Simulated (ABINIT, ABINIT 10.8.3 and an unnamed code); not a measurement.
# Do two plane-wave codes agree on B2O3 (Cmc2_1)?

Wanted: a cross-check of GW on B2O3 (Cmc2_1) between programs and kinds of potentials.

Method: LDA and many-body steps on it, plane waves, in ABINIT 10.8.3 and the unnamed code.

**1. Set-up**

Symmetry: Cmc2_1, No. 36, orthorhombic system. The conventional cell has a = 7.817 Å, b = 4.618 Å, c = 4.133 Å, α = 90.00°, β = 90.00°, γ = 90.00°. Nearest to B lie 4 O at 1.38 to 1.51 Å. Nearest to O lie 2 B at 1.38 Å. Nearest to O lie 3 B at 1.50 to 1.51 Å. Farther neighbours and most contacts between anions are not listed.

The cell and positions are those that the Materials Project relaxed with its own functionals (PBE, PBE+U or r2SCAN), kept fixed.

**2. Empty states on the mesh, 3×3×2 mesh, 159 bands**

This step: ABINIT 10.8.3; DFT, LDA, plane waves, norm-conserving pseudopotentials.

The sums over transitions need many empty states on a uniform mesh; this step solves for them.

File run.abi:

```
acell 3*1.0 Angstrom
rprim 
  3.908652957500 -2.309224812200 0.000000000000
  3.908652957500 2.309224812200 0.000000000000
  0.000000000000 0.000000000000 4.133428500000
ntypat 2
znucl 5 8
natom 10
typat 1 1 1 1 2 2 2 2 2 2
xred 
  0.324448730000 0.005559930000 0.432205470000
  0.675551270000 0.994440070000 0.932205470000
  0.005559930000 0.324448730000 0.932205470000
  0.994440070000 0.675551270000 0.432205470000
  0.245118930000 0.754881070000 0.499814370000
  0.754881070000 0.245118930000 0.999814370000
  0.660523020000 0.921122190000 0.581586350000
  0.339476980000 0.078877810000 0.081586350000
  0.921122190000 0.660523020000 0.081586350000
  0.078877810000 0.339476980000 0.581586350000
pp_dirpath "pseudos"
pseudos "B.upf, O.upf"
ecut 36
ngkpt 3 3 2
nshiftk 1
shiftk 0 0 0
kptopt 1
chksymbreak 0
iscf -2
irdden 1
istwfk *1
nband 159
nbdbuf 14
tolwfr 1e-09
nstep 60
prtvol 0
indata_prefix "in"
outdata_prefix "out"
tmpdata_prefix "tmp"
```

The run is started by

```sh
$ OMP_NUM_THREADS=1 mpirun -n 4 abinit run.abi > log
```

Numbers of over 12 decimals in the logs are rounded to 6 here.

What it wrote:

```text
.Version 10.8.3 of ABINIT. v10.8.2 released Aug 2026.

 Symmetries : space group Cm c 2_1 (# 36); Bravais oC (1-face-center ortho.)
[... echo of the input left out ...]
== DATASET  1 ==================================================================
-   mpi_nproc: 4, omp_nthreads: 1 (-1 if OMP is not activated)

--- !DatasetInfo
iteration_state: {dtset: 1, }
dimensions: {natom: 10, nkpt: 8, mband: 159, nsppol: 1, nspinor: 1, nspden: 1, mpw: 5220, }
cutoff_energies: {ecut:  36.0, pawecutdg:  -1.0, }
[...]
2.59338    2.59877    2.61276    2.64114    2.66971    2.68570    2.70913    2.71653
   2.73080    2.73265    2.75720    2.80515    2.83609    2.83799    2.83945    2.84624
   2.85639    2.87891    2.93108    2.93142    2.93397    2.94092    2.96801
 prteigrs : prtvol=0 or 1, do not print more k-points.

== END DATASET(S) ==============================================================
================================================================================

 -outvars: echo values of variables after computation  --------
            nband         159
             nkpt           8
          spgroup          36
 [... the other variables as echoed above ...]

 Calculation completed.
```

It took 66 s on 4 MPI ranks of Intel Xeon 6975P-C (Granite Rapids), shared host; peak memory 0.47 GiB.

Numbers from this step:

```
gap                                                           : 8.480 eV
k of the valence top                                          : 0, 0, 0.5
k of the conduction bottom                                    : 0, 0, 0
least direct gap                                              : 8.726 eV
k points computed                                             : 8
lowest point of the top converged band, above the valence top : 71.4797 eV
```

On this mesh the gap is 8.480 eV.

The density comes from a self-consistent run that is not shown.

**3. Screening, 3×3×2 mesh, 73 bands, screening to 114.3 eV**

The RPA dielectric matrix is built and inverted for each q.

This step: RPA screening on LDA, plane waves, norm-conserving pseudopotentials.

Edit run.abi of step 2 so:

```diff
@@ -28,10 +28,11 @@
 chksymbreak 0
-iscf -2
-irdden 1
 istwfk *1
-nband 159
-nbdbuf 14
-tolwfr 1e-09
-nstep 60
-prtvol 0
+occopt 1
+irdwfk 1
+optdriver 3
+nband 73
+ecuteps 4.2
+inclvkb 2
+awtr 1
+symchi 1
 indata_prefix "in"
```

What it wrote:

```text
.Version 10.8.3 of ABINIT. v10.8.2 released Aug 2026.

 Symmetries : space group Cm c 2_1 (# 36); Bravais oC (1-face-center ortho.)
[... echo of the input left out ...]
== DATASET  1 ==================================================================
-   mpi_nproc: 4, omp_nthreads: 1 (-1 if OMP is not activated)

--- !DatasetInfo
iteration_state: {dtset: 1, }
dimensions: {natom: 10, nkpt: 8, mband: 73, nsppol: 1, nspinor: 1, nspden: 1, mpw: 5220, }
cutoff_energies: {ecut:  36.0, pawecutdg:  -1.0, }
electrons: {nelect:   4.80000000E+01, charge:   0.00000000E+00, occopt:   1.00000000E+00, tsmear:   1.00000000E-02, }

 SCREENING: Calculation of the susceptibility and dielectric matrices

 Based on a program developped by R.W. Godby, V. Olevano, G. Onida, and L. Reining.
 Incorporated in ABINIT by V. Olevano, G.-M. Rignanese, and M. Torrent.
.Using double precision arithmetic ; gwpc =  8

[... cell and pseudopotentials left out ...]
--------------------------------------------------------------------------------

 ==== K-mesh for the wavefunctions ====
 Number of points in the irreducible wedge :     8
[... list of points left out ...]
 Together with  4 symmetry operations and time-reversal symmetry
 yields    18 points in the full Brillouin Zone.

 ==== Q-mesh for the screening function ====
 Number of points in the irreducible wedge :     8
[... list of points left out ...]
 Together with  4 symmetry operations and time-reversal symmetry
 yields    18 points in the full Brillouin Zone.

 setmesh: FFT mesh size selected  =    32x   32x   30
          total number of points  =        30720

 vcoul_init : cutoff-mode = AUXILIARY_FUNCTION
 q-points for optical limit:   1
     1)      0.000010    0.000020    0.000030

- screening: taking advantage of time-reversal symmetry
- Maximum band index for partially occupied states nbvw = 24
- Remaining bands to be divided among processors   nbcw = 49
- Number of bands treated by each node ~12

 Number of electrons calculated from density =   48.0000; Expected =   48.0000
 average of density, n =  0.095326
 r_s =    1.3580
 omega_plasma =   29.7825 [eV]

 calculating chi0 at frequencies [eV] :
  1    0.000000E+00    0.000000E+00
  2    0.000000E+00    2.978249E+01

--------------------------------------------------------------------------------
  q-point number  1        q = ( 0.000000, 0.000000, 0.000000) [r.l.u.]
--------------------------------------------------------------------------------
[... chi0 elements left out ...]
 For q-point:  0.000010 0.000020 0.000030
  dielectric constant =   2.9176
  dielectric constant without local fields =   3.0609

  Average fulfillment of the sum rule on Im[epsilon] for q-point    1 :     37.73  [%]
[... wings left out ...]
  q-point number  2        q = ( 0.333333, 0.000000, 0.000000) [r.l.u.]
--------------------------------------------------------------------------------
[... chi0 elements left out ...]
  Average fulfillment of the sum rule on Im[epsilon] for q-point    2 :     50.91  [%]

 [... 6 further q-points ...]
```

Wall time 43 s (4 MPI ranks); peak memory 1.1 GiB.

Numbers from this step:

```yaml
eps_infinity_with_local_fields_on_this_mesh_along_the_program_s_q_direction: 2.918
the_same_without_local_fields: 3.061
plasma_frequency: 29.78 eV
plane_waves_in_the_screening_matrix: 201
```

Local fields lower ε∞ by 5 %. On a Γ-centred mesh this coarse the value itself is usually too large, while a short band sum pulls it down.

**4. ABINIT, norm-conserving, Godby-Needs plasmon pole**

The self-energy is evaluated for the states that the input lists, and the levels follow from it, in one-shot runs by the linearised quasiparticle equation.

This step: G0W0 on LDA, plane waves, norm-conserving pseudopotentials.

Edit run.abi of step 3 so:

```diff
@@ -31,8 +31,17 @@
 irdwfk 1
-optdriver 3
+optdriver 4
 nband 73
+gwcalctyp 0
+ecutsigx 36
+symsigma 1
+nkptgw 2
+kptgw 
+  0.0000000000 0.0000000000 0.5000000000
+  0.0000000000 0.0000000000 0.0000000000
+bdgw 
+  23 26
+  23 26
 ecuteps 4.2
-inclvkb 2
-awtr 1
-symchi 1
+irdscr 1
+ppmodel 1
 indata_prefix "in"
```

What it wrote:

```text
.Version 10.8.3 of ABINIT. v10.8.2 released Aug 2026.

 Symmetries : space group Cm c 2_1 (# 36); Bravais oC (1-face-center ortho.)
[... echo of the input left out ...]
== DATASET  1 ==================================================================
-   mpi_nproc: 4, omp_nthreads: 1 (-1 if OMP is not activated)

--- !DatasetInfo
iteration_state: {dtset: 1, }
dimensions: {natom: 10, nkpt: 8, mband: 73, nsppol: 1, nspinor: 1, nspden: 1, mpw: 5220, }
cutoff_energies: {ecut:  36.0, pawecutdg:  -1.0, }
electrons: {nelect:   4.80000000E+01, charge:   0.00000000E+00, occopt:   1.00000000E+00, tsmear:   1.00000000E-02, }

 SIGMA: Calculation of the GW corrections

 Based on a program developped by R.W. Godby, V. Olevano, G. Onida, and L. Reining.
 Incorporated in ABINIT by V. Olevano, G.-M. Rignanese, and M. Torrent.
.Using double precision arithmetic ; gwpc =  8

[... cell and pseudopotentials left out ...]
--------------------------------------------------------------------------------

 ==== K-mesh for the wavefunctions ====
 Number of points in the irreducible wedge :     8
[... list of points left out ...]
 Together with  4 symmetry operations and time-reversal symmetry
 yields    18 points in the full Brillouin Zone.

 ==== Q-mesh for screening function ====
 Number of points in the irreducible wedge :     8
[... list of points left out ...]
 Together with  4 symmetry operations and time-reversal symmetry
 yields    18 points in the full Brillouin Zone.

 vcoul_init : cutoff-mode = AUXILIARY_FUNCTION
 q-points for optical limit:   1
     1)      0.000010    0.000020    0.000030
 setmesh: FFT mesh size selected  =    54x   54x   48
          total number of points  =       139968

 Number of electrons calculated from density =   48.0000; Expected =   48.0000
 average of density, n =  0.095326
 r_s =    1.3580
 omega_plasma =   29.7825 [eV]

 === KS Band Gaps ===
  >>>> For spin  1
   Minimum direct gap =   8.7260 [eV], located at k-point      :   0.0000  0.0000  0.0000
   Fundamental gap    =   8.4803 [eV], Top of valence bands at :   0.0000  0.0000  0.5000
                                       Bottom of conduction at :   0.0000  0.0000  0.0000
 SIGMA fundamental parameters:
 PLASMON POLE MODEL  1
 number of plane-waves for SigmaX                 5217
 number of plane-waves for SigmaC and W            201
 number of plane-waves for wavefunctions          5217
 number of bands                                    73
 number of independent spin polarizations            1
 number of spinorial components                      1
 number of k-points in IBZ                           8
 number of q-points in IBZ                           8
 number of symmetry operations                       4
 number of k-points in BZ                           18
 number of q-points in BZ                           18
 number of frequencies for dSigma/dE                 9
 frequency step for dSigma/dE [eV]                0.25
 number of omega for Sigma on real axis              0
 max omega for Sigma on real axis  [eV]           0.00
 zcut for avoiding poles [eV]                     0.10

 EPSILON^-1 parameters (SCR file):
 dimension of the eps^-1 matrix on file            201
 dimension of the eps^-1 matrix used               201
 number of plane-waves for wavefunctions          5217
 number of bands                                    73
 number of q-points in IBZ                           8
 number of frequencies                               2
 number of real frequencies                          1
 number of imag frequencies                          1

 matrix elements of self-energy operator (all in [eV])

 Perturbative Calculation

--- !SelfEnergy_ee
iteration_state: {dtset: 1, }
kpoint     : [   0.000,    0.000,    0.500, ]
spin       : 1
KS_gap     :    8.902
QP_gap     :   12.299
Delta_QP_KS:    3.396
data: !SigmaeeData |
     Band     E0 <VxcDFT>   SigX SigC(E0)      Z dSigC/dE  Sig(E)    E-E0       E
       23   2.829 -20.333 -26.297   4.862   0.826  -0.210 -21.244  -0.910   1.919
       24   2.829 -20.333 -26.297   4.862   0.826  -0.210 -21.244  -0.910   1.919
       25  11.732 -14.103  -7.502  -3.717   0.862  -0.160 -11.618   2.486  14.217
       26  11.732 -14.103  -7.502  -3.717   0.862  -0.160 -11.618   2.486  14.217

--- !SelfEnergy_ee
iteration_state: {dtset: 1, }
kpoint     : [   0.000,    0.000,    0.000, ]
spin       : 1
KS_gap     :    8.726
QP_gap     :   11.530
Delta_QP_KS:    2.804
data: !SigmaeeData |
     Band     E0 <VxcDFT>   SigX SigC(E0)      Z dSigC/dE  Sig(E)    E-E0       E
       23   2.556 -19.749 -25.747   4.803   0.827  -0.209 -20.738  -0.989   1.567
       24   2.584 -20.087 -25.786   4.624   0.827  -0.209 -20.976  -0.889   1.694
       25  11.310 -12.945  -7.364  -3.381   0.870  -0.149 -11.031   1.915  13.224
       26  11.836 -13.185  -6.755  -3.448   0.866  -0.154 -10.601   2.583  14.419

== END DATASET(S) ==============================================================
================================================================================

 -outvars: echo values of variables after computation  --------
           etotal      0.0000000000E+00
            nband          73
             nkpt           8
          spgroup          36
 [... the other variables as echoed above ...]

 Calculation completed.
```

Wall time 5.8 s (4 MPI ranks); peak memory 1 GiB; 22 s of CPU time.

This step gave:

```yaml
g0w0_gap_on_the_points_computed: 11.30 eV
starting_gap_on_the_mesh: 8.480 eV
k_of_the_valence_top: 0, 0, 0.5
k_of_the_conduction_bottom: 0, 0, 0
z_at_the_valence_top: 0.826
z_at_the_conduction_bottom: 0.87
least_direct_g0w0_gap_on_the_computed_points: 11.53 eV
```

The gap on the mesh goes from 8.48 eV to 11.30 eV, a correction of +2.82 eV.

**5. Screening, 3×3×2 mesh, 73 bands, screening to 114.3 eV**

This step: RPA screening on LDA, plane waves, norm-conserving pseudopotentials.

Edit run.abi of step 4 so:

```diff
@@ -31,17 +31,14 @@
 irdwfk 1
-optdriver 4
+optdriver 3
 nband 73
-gwcalctyp 0
-ecutsigx 36
-symsigma 1
-nkptgw 2
-kptgw 
-  0.0000000000 0.0000000000 0.5000000000
-  0.0000000000 0.0000000000 0.0000000000
-bdgw 
-  23 26
-  23 26
 ecuteps 4.2
-irdscr 1
-ppmodel 1
+inclvkb 2
+awtr 1
+symchi 1
+gwcalctyp 2
+nfreqre 16
+freqremax 40 eV
+nfreqim 8
+spmeth 1
+nomegasf 120
 indata_prefix "in"
```

What it wrote:

```text
.Version 10.8.3 of ABINIT. v10.8.2 released Aug 2026.

 Symmetries : space group Cm c 2_1 (# 36); Bravais oC (1-face-center ortho.)
[... echo of the input left out ...]
== DATASET  1 ==================================================================
-   mpi_nproc: 4, omp_nthreads: 1 (-1 if OMP is not activated)

--- !DatasetInfo
iteration_state: {dtset: 1, }
dimensions: {natom: 10, nkpt: 8, mband: 73, nsppol: 1, nspinor: 1, nspden: 1, mpw: 5220, }
cutoff_energies: {ecut:  36.0, pawecutdg:  -1.0, }
electrons: {nelect:   4.80000000E+01, charge:   0.00000000E+00, occopt:   1.00000000E+00, tsmear:   1.00000000E-02, }

 SCREENING: Calculation of the susceptibility and dielectric matrices

 Based on a program developped by R.W. Godby, V. Olevano, G. Onida, and L. Reining.
 Incorporated in ABINIT by V. Olevano, G.-M. Rignanese, and M. Torrent.
.Using double precision arithmetic ; gwpc =  8

[... cell and pseudopotentials left out ...]
--------------------------------------------------------------------------------

 ==== K-mesh for the wavefunctions ====
 Number of points in the irreducible wedge :     8
[... list of points left out ...]
 Together with  4 symmetry operations and time-reversal symmetry
 yields    18 points in the full Brillouin Zone.

 ==== Q-mesh for the screening function ====
 Number of points in the irreducible wedge :     8
[... list of points left out ...]
 Together with  4 symmetry operations and time-reversal symmetry
 yields    18 points in the full Brillouin Zone.

 setmesh: FFT mesh size selected  =    32x   32x   30
          total number of points  =        30720

 vcoul_init : cutoff-mode = AUXILIARY_FUNCTION
 q-points for optical limit:   1
     1)      0.000010    0.000020    0.000030

- screening: taking advantage of time-reversal symmetry
- Maximum band index for partially occupied states nbvw = 24
- Remaining bands to be divided among processors   nbcw = 49
- Number of bands treated by each node ~12

 Number of electrons calculated from density =   48.0000; Expected =   48.0000
 average of density, n =  0.095326
 r_s =    1.3580
 omega_plasma =   29.7825 [eV]

 calculating chi0 at frequencies [eV] :
  1    0.000000E+00    0.000000E+00
  2    2.666667E+00    0.000000E+00
  3    5.333333E+00    0.000000E+00
[...]
23    0.000000E+00    7.585083E+01
 24    0.000000E+00    1.067988E+02

--------------------------------------------------------------------------------
  q-point number  1        q = ( 0.000000, 0.000000, 0.000000) [r.l.u.]
--------------------------------------------------------------------------------
[... chi0 elements left out ...]
  [... further frequencies ...]

 No. of calculated frequencies >  15, stop printing
 For q-point:  0.000010 0.000020 0.000030
  dielectric constant =   2.9186
  dielectric constant without local fields =   3.0620

  Average fulfillment of the sum rule on Im[epsilon] for q-point    1 :     37.73  [%]
[... wings left out ...]
  q-point number  2        q = ( 0.333333, 0.000000, 0.000000) [r.l.u.]
--------------------------------------------------------------------------------
[... chi0 elements left out ...]
  [... further frequencies ...]

 No. of calculated frequencies >  15, stop printing
  Average fulfillment of the sum rule on Im[epsilon] for q-point    2 :     50.92  [%]

 [... 6 further q-points ...]
```

Elapsed: 58 s, on 4 MPI ranks; peak memory 1.3 GiB; 3.8 min of CPU time.

This step gave:

```yaml
eps_infinity_with_local_fields_on_this_mesh_along_the_program_s_q_direction: 2.919
the_same_without_local_fields: 3.062
plasma_frequency: 29.78 eV
plane_waves_in_the_screening_matrix: 201
```

[end of part 1 of 3]

[Paths, hosts, dates, memory and timing lines, banners, echoed tables and standing remarks are left out of the program output.]

[Logs are printed without paths, hosts, clocks, repeated set-up lines and the standing remarks that a program may print on its own settings, such as how far it seeks lower states.]

[Runs of the session that timed out or met a known fault of the program may be left out.]

[Hosts, paths, dates, database ids (printed as entryN), source tags and the programs' standing remarks are cut or masked in the printed files.]

[G0W0 gaps are taken among the corrected bands and points alone; a level outside them can change the order at an edge.]

[Where the unnamed code stands beside ABINIT at settings called matched, ABINIT's density can come from a denser mesh and the files from another edition; pairs whose starting gaps differed by over 0.03 eV were left out, so agreement reads better than it is.]
